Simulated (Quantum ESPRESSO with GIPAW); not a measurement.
**NbPO5: NMR parameters from first principles**

Wanted: NMR shieldings for each site of NbPO5.

Method: DFT, PBEsol, plane-wave PAW (pslibrary 1.0.0 recipes), scalar-relativistic, GIPAW; a patched development version of the program, in Quantum ESPRESSO with GIPAW 8.0dev (patched build).

### Step 1. The structure

Symmetry: P4/n, No. 85, tetragonal system. The conventional cell has a = 6.387 Å, b = 6.387 Å, c = 4.104 Å, α = 90.00°, β = 90.00°, γ = 90.00°. Nearest to Nb lie 5 O at 1.77 to 1.98 Å. Nearest to P lie 4 O at 1.54 Å. Nearest to O lie 1 P at 1.54 Å and 1 Nb at 1.98 Å. Nearest to O lie 1 Nb at 1.77 Å. Farther neighbours and most contacts between anions are not listed.

The cell is an entry of the Crystallography Open Database; it need not be the form that is stable at ambient conditions.

This structure had its atoms relaxed beforehand (DFT, PBEsol, plane-wave PAW (pslibrary 1.0.0 recipes), Quantum ESPRESSO with GIPAW), starting from the database entry, since shieldings follow bond lengths closely.

### Step 2. The SCF step

The shielding is a linear response of the occupied states, which this run provides. It is converged far beyond what an energy needs, since the response uses the wavefunctions themselves. No empty states are asked for: the response is solved without them. The mesh has a spacing of 0.26 Å⁻¹ at most. The PAW files were made with ld1.x from the pslibrary 1.0.0 recipes, with GIPAW reconstruction switched on.

File scf.in:

```
&control
  calculation = 'scf'
  prefix = 'x'
  outdir = './tmp/'
  pseudo_dir = './'
/
&system
  ibrav = 0
  nat = 14
  ntyp = 3
  ecutwfc = 55
  ecutrho = 330
  nbnd = 48
/
&electrons
  conv_thr = 1.0d-10
  mixing_beta = 0.7
  electron_maxstep = 100
/
ATOMIC_SPECIES
  Nb 92.906 Nb.pbesol-spn-kjpaw_psl.1.0.0-gipaw.UPF
  P 30.974 P.pbesol-n-kjpaw_psl.1.0.0-gipaw.UPF
  O 15.999 O.pbesol-n-kjpaw_psl.1.0.0-gipaw.UPF
CELL_PARAMETERS angstrom
  6.38730000 0.00000000 0.00000000
  0.00000000 6.38730000 0.00000000
  0.00000000 0.00000000 4.10370000
ATOMIC_POSITIONS crystal
  Nb 0.00000000 0.50000000 0.21479664
  Nb 0.50000000 0.00000000 0.78520336
  P 0.00000000 0.00000000 0.50000000
  P 0.50000000 0.50000000 0.50000000
  O 0.80553338 0.02450318 0.71706415
  O 0.52450318 0.69446662 0.71706415
  O 0.19446662 0.97549682 0.71706415
  O 0.47549682 0.30553338 0.71706415
  O 0.69446662 0.47549682 0.28293585
  O 0.97549682 0.80553338 0.28293585
  O 0.30553338 0.52450318 0.28293585
  O 0.02450318 0.19446662 0.28293585
  O 0.00000000 0.50000000 0.78338960
  O 0.50000000 0.00000000 0.21661040
K_POINTS automatic
  4 4 6 1 1 1
```

Run with:

```bash
> mpirun -np 4 pw.x -nk 4 -in scf.in > scf.out
```

Output:

```text
[...]
as large as its charge; the limit is 4.5
     Functions over the limit replaced by smooth ones with the moment of the charge, as mend_augmentation asks: 1
     This moves results (see INPUT_PW). Waves and levels in the save fit builds from 8.0dev_s219 on
     using ibrav=0 with symmetry is DISCOURAGED, use correct ibrav instead

     bravais-lattice index     =            0
     lattice parameter (alat)  =      12.0702  a.u.
     unit-cell volume          =    1129.8137 (a.u.)^3
     number of atoms/cell      =           14
     number of atomic types    =            3
     number of electrons       =        96.00
     number of Kohn-Sham states=           48
     kinetic-energy cutoff     =      55.0000  Ry
     charge density cutoff     =     330.0000  Ry
     scf convergence threshold =      1.0E-10
     mixing beta               =       0.7000
     number of iterations used =            8  plain     mixing
     Exchange-correlation= SLA-PW-PSX-PSC
                           (   1   4  10   8   0   0   0)
[...]
Nb               13.00    92.90600     Nb( 1.00)
     P                 5.00    30.97400     P ( 1.00)
     O                 6.00    15.99900     O ( 1.00)

      8 Sym. Ops., with inversion, found ( 4 have fractional translation)
[...]
number of k points=    12
[...]
Dense  grid:   114389 G-vectors     FFT dimensions: (  72,  72,  45)

     Smooth grid:    62301 G-vectors     FFT dimensions: (  60,  60,  40)

     Check: negative core charge=   -0.000005

     Initial potential from superposition of free atoms

     starting charge      95.9973, renormalised to      96.0000
     Starting wfcs are   74 randomized atomic wfcs

     Self-consistent Calculation

     iteration #  1     ecut=    55.00 Ry     beta= 0.70
     Davidson diagonalization with overlap
     ethr =  1.00E-02,  avg # of iterations =  2.0

     total energy              =   -1178.13703345 Ry
     estimated scf accuracy    <       5.00383447 Ry

     iteration #  2     ecut=    55.00 Ry     beta= 0.70
     Davidson diagonalization with overlap
     ethr =  5.21E-03,  avg # of iterations = 10.6

     total energy              =   -1180.43817976 Ry
     estimated scf accuracy    <       6.17316318 Ry

     iteration #  3     ecut=    55.00 Ry     beta= 0.70
     Davidson diagonalization with overlap
     ethr =  5.21E-03,  avg # of iterations =  2.2

     total energy              =   -1179.80134519 Ry
     estimated scf accuracy    <       1.67457159 Ry

[...]
c_bands: 1 eigenvalues not converged on the other pools
[...]
total energy              =   -1181.50590752 Ry
[...]
iteration # 77     ecut=    55.00 Ry     beta= 0.70
     Davidson diagonalization with overlap
     ethr =  2.44E-13,  avg # of iterations =  1.2

     total energy              =   -1181.50590752 Ry
     estimated scf accuracy    <          1.9E-10 Ry

     iteration # 78     ecut=    55.00 Ry     beta= 0.70
     Davidson diagonalization with overlap
     ethr =  1.95E-13,  avg # of iterations =  2.0

     End of self-consistent calculation
     [one-electron energies left out]

!    total energy              =   -1181.50590752 Ry
     total all-electron energy =    -18139.050053 Ry
     estimated scf accuracy    <          8.5E-11 Ry

     The total energy is the sum of the following terms:
     one-electron contribution =    -211.93137047 Ry
     hartree contribution      =     158.77585948 Ry
     xc contribution           =    -119.85097392 Ry
     ewald contribution        =    -405.75036487 Ry
     one-center paw contrib.   =    -602.74905774 Ry

     convergence has been achieved in  78 iterations
[...]
JOB DONE.
```

Wall time 9.5 min (4 MPI ranks of Intel Xeon Platinum 8259CL at 2.50GHz (Skylake/Cascade Lake), shared host); peak memory 1 GiB; 38 min of CPU time.

It converged in 78 cycles to an estimated accuracy of 9e-11 Ry, on 12 irreducible k-points.

### Step 3. Magnetic response

The job finds the current that a weak uniform field induces (applied as a long wave, q_gipaw) and the field that this current makes at each nucleus. On atoms with p or d valence electrons much of the paramagnetic part arises close to the nucleus, where the PAW partial waves rebuild the true states. pawproj makes the reconstruction use the PAW data sets' own projectors.

File nmr.in:

```
&inputgipaw
  job = 'nmr'
  prefix = 'x'
  tmp_dir = './tmp/'
  restart_mode = 'from_scratch'
  verbosity = 'low'
  q_gipaw = 0.01
  spline_ps = .true.
  conv_threshold = 1.0d-11
  use_nmr_macroscopic_shape = .false.
  pawproj(1) = .true.
  pawproj(2) = .true.
  pawproj(3) = .true.
/
```

Run with:

```bash
> mpirun -np 4 gipaw.x -in nmr.in > nmr.out
```

Output:

```text
[banner, memory and clock lines left out]
[a note of our patched build left out]

     Parallelizing q-star over 1 images

     IMPORTANT: XC functional enforced from input :
     Exchange-correlation= PBESOL
                           (   1   4  10   8   0   0   0)
     Any further DFT definition will be discarded
     Please, verify this is what you really want

     In Nb.pbesol-spn-kjpaw_psl.1.0.0-gipaw.UPF the largest augmentation function (projectors 6 and 6, L = 0) is 183.7 times
     as large as its charge; the limit is 4.5
     Functions over the limit replaced by smooth ones with the moment of the charge, as in the saved run: 1

     Check: negative core charge=   -0.000005
[...]
projs nearly linearly dependent: l=0  n1,n2= 1, 2  s=  0.99591813
[...]
alpha_pv=    108.8014 eV

     spline_ps is .false., expect some extrapolation errors

     q-space interpolation up to    66.00 Rydberg

     GIPAW job: nmr
     NMR macroscopic correction: no
[...]
Computing the magnetic susceptibility     isolve=0    ethr=  0.1000E-10
     Starting from scratch
     k-point #    1 of    12      pool #  1    cpu time:       4.8
[...]
End of magnetic susceptibility calculation

     f-sum rule (1st term):
           -94.9007          0.0007          0.0000
            -0.0007        -94.9007          0.0000
             0.0000          0.0000        -94.7584

     f-sum rule (2nd term):
            -1.6235         -0.0007          0.0000
             0.0007         -1.6235          0.0000
             0.0000          0.0000         -1.7250

     f-sum rule (should be   -96.5217):
           -96.5241         -0.0000          0.0000
             0.0000        -96.5241          0.0000
             0.0000          0.0000        -96.4833

[... susceptibilities left out ...]
     Contributions to the NMR chemical shifts: -------------------------------

     Macroscopic shape contribution in ppm:                    0.00
             0.0000          0.0000          0.0000
             0.0000          0.0000          0.0000
             0.0000          0.0000          0.0000

     Core contribution in ppm:

     Atom  1  Nb  pos: (  0.000000  0.500000  0.138002)  core sigma:        3780.76
     Atom  2  Nb  pos: (  0.500000  0.000000  0.504476)  core sigma:        3780.76
     Atom  3  P   pos: (  0.000000  0.000000  0.321239)  core sigma:         907.87
     Atom  4  P   pos: (  0.500000  0.500000  0.321239)  core sigma:         907.87
     Atom  5  O   pos: (  0.805533  0.024503  0.460698)  core sigma:         270.50
     Atom  6  O   pos: (  0.524503  0.694467  0.460698)  core sigma:         270.50
     Atom  7  O   pos: (  0.194467  0.975497  0.460698)  core sigma:         270.50
     Atom  8  O   pos: (  0.475497  0.305533  0.460698)  core sigma:         270.50
     Atom  9  O   pos: (  0.694467  0.475497  0.181780)  core sigma:         270.50
     Atom 10  O   pos: (  0.975497  0.805533  0.181780)  core sigma:         270.50
     Atom 11  O   pos: (  0.305533  0.524503  0.181780)  core sigma:         270.50
     Atom 12  O   pos: (  0.024503  0.194467  0.181780)  core sigma:         270.50
     Atom 13  O   pos: (  0.000000  0.500000  0.503311)  core sigma:         270.50
     Atom 14  O   pos: (  0.500000  0.000000  0.139167)  core sigma:         270.50

     Bare contribution in ppm:

     Atom  1  Nb  pos: (  0.000000  0.500000  0.138002)  bare sigma:        -125.30
[...]
Atom  2  Nb  pos: (  0.500000  0.000000  0.504476)  bare sigma:        -125.30
[...]
Atom  3  P   pos: (  0.000000  0.000000  0.321239)  bare sigma:         -38.77
[...]
Atom  4  P   pos: (  0.500000  0.500000  0.321239)  bare sigma:         -38.77
[...]
Atom  5  O   pos: (  0.805533  0.024503  0.460698)  bare sigma:           9.08
[...]
Atom  6  O   pos: (  0.524503  0.694467  0.460698)  bare sigma:           9.08
[...]
Atom  7  O   pos: (  0.194467  0.975497  0.460698)  bare sigma:           9.08
[...]
Atom  8  O   pos: (  0.475497  0.305533  0.460698)  bare sigma:           9.08
[...]
Atom  9  O   pos: (  0.694467  0.475497  0.181780)  bare sigma:           9.08
[...]
Atom 10  O   pos: (  0.975497  0.805533  0.181780)  bare sigma:           9.08
[...]
Atom 11  O   pos: (  0.305533  0.524503  0.181780)  bare sigma:           9.08
[...]
Atom 12  O   pos: (  0.024503  0.194467  0.181780)  bare sigma:           9.08
[...]
Atom 13  O   pos: (  0.000000  0.500000  0.503311)  bare sigma:        -123.01
[...]
Atom 14  O   pos: (  0.500000  0.000000  0.139167)  bare sigma:        -123.01
[...]
Diamagnetic contribution in ppm:

     Atom  1  Nb  pos: (  0.000000  0.500000  0.138002)  dia sigma:         -16.13
[...]
Atom  2  Nb  pos: (  0.500000  0.000000  0.504476)  dia sigma:         -16.13
[...]
Atom  3  P   pos: (  0.000000  0.000000  0.321239)  dia sigma:          -1.96
[...]
Atom  9  O   pos: (  0.694467  0.475497  0.181780)  para sigma:         -48.93
[...]
Atom 10  O   pos: (  0.975497  0.805533  0.181780)  para sigma:         -48.93
[...]
Atom 11  O   pos: (  0.305533  0.524503  0.181780)  para sigma:         -48.93
[...]
Atom 12  O   pos: (  0.024503  0.194467  0.181780)  para sigma:         -48.93
[...]
Atom 13  O   pos: (  0.000000  0.500000  0.503311)  para sigma:        -344.16
[...]
Atom 14  O   pos: (  0.500000  0.000000  0.139167)  para sigma:        -344.16
[...]
Paramagnetic US occ-occ contribution in ppm:

     Atom  1  Nb  pos: (  0.000000  0.500000  0.138002)  para_oo sigma:         -18.36
[...]
Atom  2  Nb  pos: (  0.500000  0.000000  0.504476)  para_oo sigma:         -18.36
[...]
Atom  3  P   pos: (  0.000000  0.000000  0.321239)  para_oo sigma:          -5.14
[...]
Atom  4  P   pos: (  0.500000  0.500000  0.321239)  para_oo sigma:          -5.14
[...]
Atom  5  O   pos: (  0.805533  0.024503  0.460698)  para_oo sigma:          -2.30
[...]
Atom  6  O   pos: (  0.524503  0.694467  0.460698)  para_oo sigma:          -2.30
[...]
Atom  7  O   pos: (  0.194467  0.975497  0.460698)  para_oo sigma:          -2.30
[...]
Atom  8  O   pos: (  0.475497  0.305533  0.460698)  para_oo sigma:          -2.30
[...]
Atom  9  O   pos: (  0.694467  0.475497  0.181780)  para_oo sigma:          -2.30
[...]
Atom 10  O   pos: (  0.975497  0.805533  0.181780)  para_oo sigma:          -2.30
[...]
Atom 11  O   pos: (  0.305533  0.524503  0.181780)  para_oo sigma:          -2.30
[...]
Atom 12  O   pos: (  0.024503  0.194467  0.181780)  para_oo sigma:          -2.30
[...]
Atom 13  O   pos: (  0.000000  0.500000  0.503311)  para_oo sigma:           1.68
[...]
Atom 14  O   pos: (  0.500000  0.000000  0.139167)  para_oo sigma:           1.68
[...]
Paramagnetic US L_R Q_R contribution in ppm:

     Atom  1  Nb  pos: (  0.000000  0.500000  0.138002)  para_lq sigma:        1047.36
[...]
Atom  2  Nb  pos: (  0.500000  0.000000  0.504476)  para_lq sigma:        1047.36
[...]
Atom  3  P   pos: (  0.000000  0.000000  0.321239)  para_lq sigma:          22.96
[...]
Atom  4  P   pos: (  0.500000  0.500000  0.321239)  para_lq sigma:          22.96
[...]
Atom  5  O   pos: (  0.805533  0.024503  0.460698)  para_lq sigma:        -207.78
[...]
Atom  6  O   pos: (  0.524503  0.694467  0.460698)  para_lq sigma:        -207.78
[...]
Atom  7  O   pos: (  0.194467  0.975497  0.460698)  para_lq sigma:        -207.78
[...]
Atom  8  O   pos: (  0.475497  0.305533  0.460698)  para_lq sigma:        -207.78
[...]
Atom  9  O   pos: (  0.694467  0.475497  0.181780)  para_lq sigma:        -207.78
[...]
Atom 10  O   pos: (  0.975497  0.805533  0.181780)  para_lq sigma:        -207.78
[...]
Atom 11  O   pos: (  0.305533  0.524503  0.181780)  para_lq sigma:        -207.78
[...]
Atom 12  O   pos: (  0.024503  0.194467  0.181780)  para_lq sigma:        -207.78
[...]
Atom 13  O   pos: (  0.000000  0.500000  0.503311)  para_lq sigma:        -225.69
[...]
Atom 14  O   pos: (  0.500000  0.000000  0.139167)  para_lq sigma:        -225.69
[...]
Total NMR chemical shifts in ppm: ---------------------------------------
     (adopting the Simpson convention for anisotropy and asymmetry)-----------

     Atom  1  Nb  pos: (  0.000000  0.500000  0.138002)  Total sigma:         664.20
           383.2848         28.1319          0.0000
           -28.1319        383.2848          0.0000
             0.0000          0.0000       1226.0262

     Nb      1    anisotropy:    842.74    eta:    0.0000
[...]
Atom  2  Nb  pos: (  0.500000  0.000000  0.504476)  Total sigma:         664.20
[... its tensor is left out ...]
     Atom  3  P   pos: (  0.000000  0.000000  0.321239)  Total sigma:         303.16
           300.6483         -2.0414          0.0000
             2.0414        300.6483          0.0000
            -0.0000         -0.0000        308.1943

     P       3    anisotropy:      7.55    eta:    0.0000
[...]
Atom  4  P   pos: (  0.500000  0.500000  0.321239)  Total sigma:         303.16
[... its tensor is left out ...]
     Atom  5  O   pos: (  0.805533  0.024503  0.460698)  Total sigma:          38.63
           123.5073          2.1148        -48.6565
            14.7097         43.7740        -11.4353
            -4.1630         -5.8048        -51.3763

     O       5    anisotropy:   -141.68    eta:    0.9028
[...]
Atom  6  O   pos: (  0.524503  0.694467  0.460698)  Total sigma:          38.63
[... its tensor is left out ...]
     Atom  7  O   pos: (  0.194467  0.975497  0.460698)  Total sigma:          38.63
[... its tensor is left out ...]
     Atom  8  O   pos: (  0.475497  0.305533  0.460698)  Total sigma:          38.63
[... its tensor is left out ...]
     Atom  9  O   pos: (  0.694467  0.475497  0.181780)  Total sigma:          38.63
[... its tensor is left out ...]
     Atom 10  O   pos: (  0.975497  0.805533  0.181780)  Total sigma:          38.63
[... its tensor is left out ...]
     Atom 11  O   pos: (  0.305533  0.524503  0.181780)  Total sigma:          38.63
[... its tensor is left out ...]
     Atom 12  O   pos: (  0.024503  0.194467  0.181780)  Total sigma:          38.63
[... its tensor is left out ...]
     Atom 13  O   pos: (  0.000000  0.500000  0.503311)  Total sigma:        -403.53
          -689.4662         -1.8492         -0.0000
             1.8492       -689.4662          0.0000
            -0.0000          0.0000        168.3421

     O      13    anisotropy:    857.81    eta:    0.0000
[...]
Atom 14  O   pos: (  0.500000  0.000000  0.139167)  Total sigma:        -403.53
[... its tensor is left out ...]
```

It took 28 min on 4 MPI ranks; peak memory 0.6 GiB; 1.8 h of CPU time.

The f-sum rule is met to 0.038 of 96.5 (0.04 %). Converged shieldings require that this miss be small, but a small miss does not prove them. This build smooths some augmentation functions of the files as it reads them, which, it says, moves results; by how much was not measured here.

From the symmetric part of each tensor, with principal values σ11 ≤ σ22 ≤ σ33: σ_iso is their mean, the span is σ33 − σ11 and the skew 3(σ_iso − σ22)/span. (gipaw.x prints an anisotropy in another convention.)

```
site  atom no.  atoms in cell  σ_iso (ppm)  span (ppm)   skew
  Nb         1              2          664         843   1.00
   P         3              2        303.2         7.5   1.00
O(1)         5              8         38.6       184.3  -0.07
O(2)        13              2       -403.5       857.8   1.00
```

The macroscopic shape term is switched off. For a spherical sample the valence susceptibility of this run would add about 5 ppm to every site, a rough estimate, since the susceptibility converges slowly and lacks part of the PAW terms. Differences within the crystal don't depend on it, but shieldings of different compounds can't be compared to better than a few ppm without it.

An axis of order three or more runs through Nb, P and O(2), so two principal values coincide and the skew is ±1. In this run the largest span is that of O(2) (site symmetry 4), with principal values -689.5, -689.5 and 168.3 ppm. On O(2) the most shielded direction lies along its short bond to Nb: a field along the bond can't mix the bonding orbital with those across it, so the paramagnetic term is smallest there.

17O and 93Nb also have a quadrupolar coupling here. It is not given: on PAW files the efg job of this gipaw.x leaves out the augmentation charge of neighbouring atoms and can miss by tens of per cent.

### Step 4. NMR parameters by site

Spectra are read against a reference compound, and shifts rise as shieldings fall. A slope other than one corrects for the functional's tendency to overstate or understate differences of shielding.

Reference lines, from the same functional and files: 31P: δ = (270.1 − σ) / 1.143, zero at H3PO4 85%, fitted to 5 measured values, from AlPO4, BPO4, CsH2PO4, Li3PO4 and NH4H2PO4, with a scatter of 0.84 ppm r.m.s., on σ without the shape term. Kinds of site that fitted badly were split off after the misses were seen, so the scatter is that of the points kept.

Covalently bonded atoms count as neighbours within 1.18 times the sum of their radii. Otherwise a cation's neighbours lie within 1.2 times its shortest bond (1.3 for large cations, each anion's radius taken off where they differ), and an anion's are the cations that count it.

```
site  atom no.  atoms in cell       surroundings     bonds (Å)  δ_iso (ppm)
  Nb         1              2               NbO5  1.77 to 1.98            -
   P         3              2            PO4, Q0         1.536        -28.9
O(1)         5              8  non-bridging on P  1.54 to 1.98            -
O(2)        13              2        bound to Nb         1.770            -
```

By surroundings the O shieldings are 1-coordinate: -403.5; non-bridging on P: 38.6 ppm.

Simulated spectrum, 31P MAS at 5 kHz, 7.05 T (121.6 MHz), lines broadened by 1.2 ppm; rigid lattice, with dipolar and J couplings left out: a single narrow line at -28.9 ppm.

### Step 5. What came out

| Item | Value |
| --- | --- |
| 31P shift | -28.9 ppm |
| 17O shielding without shape term | -403.5, 38.6 ppm |
| 93Nb shielding without shape term | 664 ppm |

**Reading.** 31P has one site (PO4, Q0), with isotropic shift -28.9 ppm. No sound run at another cutoff or mesh is at hand, so convergence rests on the f-sum rule and on experience with these files. The scalar-relativistic files are used with non-relativistic response operators, which weighs most on the heavy atoms' own shieldings. This build of gipaw.x prints that it is not audited and that its numbers are no references by themselves. It also reports spline_ps as false although the input sets it; why was not traced. pw.x warned of eigenvalues not converged in some cycles of 2 ground-state runs, which then met the threshold. 1 further run of this session failed or came with warnings and is not shown (1 cut off at the time limit).

[Banner, clock, file and message-heading lines were taken out of the pw.x and gipaw.x logs.]

[Logs are printed without paths, hosts, clocks, repeated set-up lines and the standing remarks that a program may print on its own settings, such as how far it seeks lower states.]

[Hosts, paths, dates, database ids (printed as entryN), source tags and the programs' standing remarks are cut or masked in the printed files.]

[Where no reference line passes its bar on scatter, no shift is given, so a measured shift of this compound may stand uncompared.]
